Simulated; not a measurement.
Computed results, one entry a study.

## SeF4 (P2_12_12_1) as a reference phase

Symmetry: P2_12_12_1, No. 19, orthorhombic system. Conventional cell: a = 5.074 Å, b = 5.552 Å, c = 11.409 Å, α = 90.00°, β = 90.00°, γ = 90.00°. Nearest to Se lie 4 F at 1.70 to 1.84 Å. Nearest to F lie 1 Se at 1.84 Å. Nearest to F lie 1 Se at 1.70 Å. F has 1 Se at 1.70 Å nearest. Nearest to F lie 1 Se at 1.84 Å. Farther neighbours and most contacts between anions are not listed.

```
method                                                                  : plane-wave PAW DFT, r2SCAN; relaxation of a reference phase for chemical potentials; PAW set soft_1
program                                                                 : unnamed code
settings                                                                : cutoff 500 eV, 6×5×3 k-mesh, smearing width 0.01 eV, PAW set soft 1
cost                                                                    : 1 run, 6.2 min in all on 4 threads of Arm Neoverse V1, shared host (the runs of this entry)
formation energy from Se (trigonal (grey) selenium) and F (F2 molecule) : -1.797 eV/atom
volume per atom, start and end                                          : 15.38 and 16.07 Å³
cell vectors at the end, lengths                                        : 5.074, 5.552, 11.409 Å
```

The cell grew by 4.5 % in volume. From the first step to the last the energy fell by 0.040 eV, across changes of basis, and the largest move was 0.08 Å (F12 and 3 other atoms alike).

[Logs are printed without paths, hosts, clocks, repeated set-up lines and the standing remarks that a program may print on its own settings, such as how far it seeks lower states.]

[Hosts, paths, dates, database ids (printed as entryN), source tags and the programs' standing remarks are cut or masked in the printed files.]
